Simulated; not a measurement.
# Bands by layer and vacuum level of bilayer H-MoS2, part 3 of 3

Wanted: the bands by layer, the work function or ionisation potential, and valence spectra of bilayer H-MoS2.

From the literature, measured:
- Band energy, shift of valence band maximum towards Fermi level from monolayer to bilayer: 0.15 eV (spatially resolved valence-band photoemission (XPEEM); APCVD-grown islands on graphite; 20 K; Difference between two island locations on HOPG, from angle-integrated spectra relative to Fermi level; measurement temperature not shown in the passage). “Inter-Layer Coupling Induced Valence Band Edge Shift in Mono- to Few-Layer MoS2”, 2017, pmc:5233980.
- Band energy, splitting of the two upper valence bands at Gamma (interlayer coupling of S pz): 720 meV (static ARPES, 80 eV photons; epitaxial bilayer on Ag(111); 70 K; Bilayer supported on metallic Ag(111), not freestanding). “Momentum-resolved linear dichroism in bilayer MoS2”, 2019, arxiv:1910.01848.
- Band energy, upper valence subband at Gamma (VB maximum), binding energy against Fermi level (approximate): 1.3 eV (ARPES; MBE-grown, nominal 1.4 ML, bilayer growth on graphene/Ir(111); 20 K; Mixed-thickness sample (1.4 ML total coverage); relative to the substrate-dependent Fermi level). “Narrow photoluminescence peak of epitaxial MoS2 on graphene/Ir(111)”, 2018, arxiv:1809.01886.

DFT, PBE, plane-wave PAW, default files, scalar-relativistic.

So far, gap on the k-mesh (eV): step 2 (the crystal that the slab is cut from) 0.884.

## 4. Layer-resolved bands, DOS and potential (continued)

Shapes are the site's partial DOS without matrix elements, which overweights lines from ligand s bands. Emission peaks, by row:

```
               line  energy (eV)  height (%)
           S K-beta       -5.604       77.25
           S K-beta       -3.704       91.51
           S K-beta       -2.204         100
S K-beta, E along x       -5.604       86.71
S K-beta, E along x       -3.604       97.71
S K-beta, E along x       -2.254        87.5
S K-beta, E along y       -5.604       86.71
S K-beta, E along y       -3.604       97.71
S K-beta, E along y       -2.254        87.5
S K-beta, E along z       -5.654       58.62
S K-beta, E along z       -4.304       113.9
S K-beta, E along z       -2.204       125.1
             S L2,3       -12.65         100
             S L2,3       -4.254       7.156
         Mo L-beta2        -12.7       22.79
         Mo L-beta2       -3.404         100
         Mo L-beta2       -1.454       95.48
```

The spectra weight each projected shell by its atomic cross section (Dirac–Hartree–Slater) and angular factor, for unpolarised light with the analyser at 54.7° from the beam. Broadening, on top of any smearing of the DOS itself: a Gaussian of 0.1 eV and a Lorentzian of 0.2 eV plus 0 times the binding energy (full widths), Fermi edge at 300 K. Each atom is damped by exp[−depth/(λ cos θ)], θ = 45° from the normal, λ from the universal curve. Curves are cut 10 eV under the photon energy, above any shell that the free atom's threshold puts out of reach, or at the lower edge of the window: 16.6 eV at 60 eV, 16.6 eV at 100 eV, 16.6 eV at 1486.7 eV and 16.6 eV at 9251.7 eV. A star in tables and legends marks shells that hold the states left over by the projection (1.1 % of the filled ones), a stand-in for orbitals that the files don't project on. Dipole terms alone, which is rough above 3 keV; no background, satellites or final-state effects.

Share of each shell in the spectrum's area (%), by photon energy:

```
shell  60 eV  100 eV  1486.7 eV  9251.7 eV
 S 3s   20.5    25.6       34.3       70.5
 S 3p   46.5    67.7       21.4        8.4
Mo 5s    0.3     0.4        1.1        5.7
Mo 4d   32.5     6.3       43.0       14.9
```

Cross sections used, in Mb an electron:

```
shell  60 eV  100 eV  1486.7 eV  9251.7 eV
 S 3s   0.19    0.12     9.8e-4     1.0e-5
 S 3p   0.18    0.13     2.5e-4     5.0e-7
Mo 5s  0.023   0.014     2.2e-4     5.6e-6
Mo 4d   0.24   0.021     8.4e-4     1.5e-6
```

Regions along c: top from 14.4 to 20.8 Å, middle from 11.0 to 13.3 Å. The middle region lies between layers and holds no atom.

States with weight above 0.08 nearest the zero at K of the zone, within the window kept, -6.5 to 2.5 eV (levels that the program groups as degenerate share a row):

```
E (eV)  weight, total  weight, top  weight, middle
 -5.19           2.00         0.51            0.23
 -4.70           1.00         0.32            0.09
 -4.54           1.00         0.30            0.07
 -4.11           2.00         0.69            0.42
 -3.43           2.00         0.62            0.21
 -2.64           2.00         0.60            0.45
 -0.54           1.00         0.43            0.05
 -0.44           1.00         0.44            0.03
  1.30           2.00         0.86            0.02
  2.23           1.00         0.34            0.20
```

States with weight above 0.08 nearest the zero at Γ of the zone, within the window kept, -6.5 to 2.5 eV (levels that the program groups as degenerate share a row):

```
E (eV)  weight, total  weight, top  weight, middle
 -3.07           2.00         0.81            0.04
 -3.06           2.00         0.81            0.04
 -2.90           1.00         0.28            0.27
 -1.95           2.00         0.70            0.08
 -1.92           2.00         0.71            0.07
 -1.78           1.00         0.36            0.14
 -0.75           1.00         0.39            0.07
  0.00           1.00         0.26            0.25
  2.34           2.00         0.58            0.23
  2.36           2.00         0.70            0.14
```

States with weight above 0.08 nearest the zero at M of the zone, within the window kept, -6.5 to 2.5 eV (levels that the program groups as degenerate share a row):

```
E (eV)  weight, total  weight, top  weight, middle
 -2.52           1.00         0.29            0.28
 -2.37           1.00         0.31            0.20
 -1.46           1.00         0.29            0.10
 -1.34           1.00         0.29            0.08
 -1.18           1.00         0.38            0.10
 -1.11           1.00         0.37            0.10
  1.86           1.00         0.47            0.02
  1.88           1.00         0.47            0.01
  2.30           1.00         0.42            0.05
  2.45           1.00         0.43            0.03
```

The largest force component on a free atom is 0.105 eV/Å. The relaxation held a dispersion term that this run leaves out, so the two needn't agree; the term doesn't enter the levels.

## 5. Constant-energy maps

Analysers record intensity over the zone at fixed energy, so the same weights are taken on a square grid of wave vectors.

input.yaml

```yaml
crystal:
  lattice:
    - [3.1517324507, 0.0, 0.0]
    - [-1.5758662253, 2.7294803682, 0.0]
    - [0.0, 0.0, 24.292296]
  atoms:
    - { symbol: S, position: [0.3333333333, 0.6666666667, 0.6896766766] }
    - { symbol: Mo, position: [0.6666666667, 0.3333333333, 0.6251161023] }
    - { symbol: S, position: [0.3333333333, 0.6666666667, 0.5606439289] }
    - { symbol: S, position: [0.6666666667, 0.3333333333, 0.4393560711] }
    - { symbol: Mo, position: [0.3333333333, 0.6666666667, 0.3748838977] }
    - { symbol: S, position: [0.6666666667, 0.3333333333, 0.3103233234] }
kpoints:
  mp_grid: { grid: [12, 12, 1] }
scf:
  occupations: { method: fermi_dirac, width: 0.02 }
  n_extra_bands: 8
hamiltonian:
  xc: pbe
  pseudopotentials: { kind: paw }
output:
  forces: true
  write_potential: true
  volumetric_format: []
  eigenstates:
    kpoints:
      - [0.28821, -0.2605332, 0.0]
      - [0.3771838, -0.3050201, 0.0]
      - [0.4661575, -0.349507, 0.0]
      - [-0.4448687, -0.3939938, 0.0]
      - [-0.355895, -0.4384807, 0.0]
      - [-0.2669212, -0.4829676, 0.0]
      # [... 76 more points ...]
      - [-0.0889737, 0.0444869, 0.0]
      - [0.0, 0.0, 0.0]
    e_range: [-3.0, 1.5]
    unfold:
      supercell_matrix: [[1, 0, 0], [0, 1, 0], [0, 0, 1]]
      layers:
        axis: 3
        edges: [0.144079, 0.405385, 0.451678, 0.548322, 0.594615, 0.855921]
```

Launch:

```console
> dft run input.yaml --threads 2 --pin off --max-ram 4096MiB --backend cpu --events-out ev --progress --plain --runs-dir out
```

Wall time 22 s (2 threads of Intel Xeon Platinum 8175M at 2.50GHz (Skylake/Cascade Lake), shared host); peak memory 0.66 GiB; 42 s of CPU time.

A(k, E = -0.30 eV), top over kx and ky. Zero: valence-band maximum; centre [0, 0, 0]; axes [1, 0, 0], [0, 1, 0].

Ten even steps from '_' (0.043 eV⁻¹) to '@' (0.770 eV⁻¹):
```
________..______________..________
______..++::__________::++..______
______..++::__________::++..______
________..______________..________
__________________________________
__________________________________
______________......______________
..::__________@@--@@__________::..
++++________::--..--::________++++
..::__________@@--@@__________::..
______________......______________
__________________________________
__________________________________
________..______________..________
______..++::__________::++..______
______..++::__________::++..______
________..______________..________
```
Columns: kx (Å⁻¹) from -1.42 to 1.42; rows upwards: ky (Å⁻¹) from -1.42 to 1.42.

A(k, E = -0.80 eV), top over kx and ky. Zero: valence-band maximum; centre [0, 0, 0]; axes [1, 0, 0], [0, 1, 0].

Ten even steps from '0' (0.09 eV⁻¹) to '9' (2.26 eV⁻¹):
```
00199410001499100
00091393039319000
00091393039319000
00199410001499100
00042000000024000
00100000000000100
18600013431000681
84800035453000848
11800044444000811
84800035453000848
18600013431000681
00100000000000100
00042000000024000
00199410001499100
00091393039319000
00091393039319000
00199410001499100
```
Columns: kx (Å⁻¹) from -1.42 to 1.42; rows upwards: ky (Å⁻¹) from -1.42 to 1.42.

Levels are drawn here with a half width of 0.1 eV, so heights of A(k,E) don't compare between steps with other widths.

In the map at -0.30 eV the intensity peaks 0.25 Å⁻¹ from the map's centre (the map runs past the first zone), and 10 % of the points pass 30 % of that peak; the grid step of 0.18 Å⁻¹ is coarse against sharp contours.

## 6. What came out

```json
{"ionisation potential": "5.44 eV", "electron affinity (Kohn–Sham)": "4.21 eV"}
```

The valence top of bilayer H-MoS2 lies 5.44 eV below the vacuum and the lowest empty level 4.21 eV. The gap on the path is indirect, from Γ to a point between K and Γ. The scalar-relativistic gap is 0.34 eV wider than in the crystal as given, the usual direction, since the bands that disperse along the stacking narrow in few sheets; relaxation of the sheet may add to it. At 1486.7 eV the valence spectrum has its highest listed peaks within 13 eV at 1.3 eV (Mo 4d), 2.4 eV (Mo 4d), 3.6 eV (Mo 4d), 4.3 eV (Mo 4d) and 12.7 eV (S 3s). The shell named is the one with most of the intensity, cross sections included, not always the one with most states there. In the main run, from 1486.7 eV towards hard X-rays the S 3s share grows by 36 points, as its cross section falls more slowly with photon energy than those of the shells it gains on. No difference from the measured values is worked out, since they weren't matched one to one with these outputs. The affinity uses the Kohn–Sham gap, which is too small, so the true affinity is lower and the true ionisation potential usually higher.

[Logs are printed without paths, hosts, clocks, repeated set-up lines and the standing remarks that a program may print on its own settings, such as how far it seeks lower states.]

[Hosts, paths, dates, database ids (printed as entryN), source tags and the programs' standing remarks are cut or masked in the printed files.]

[Maps of the electrostatic potential energy from the program leave out the sawtooth potential of an applied field or a dipole correction, so their vacuum need not be flat; work functions include it.]
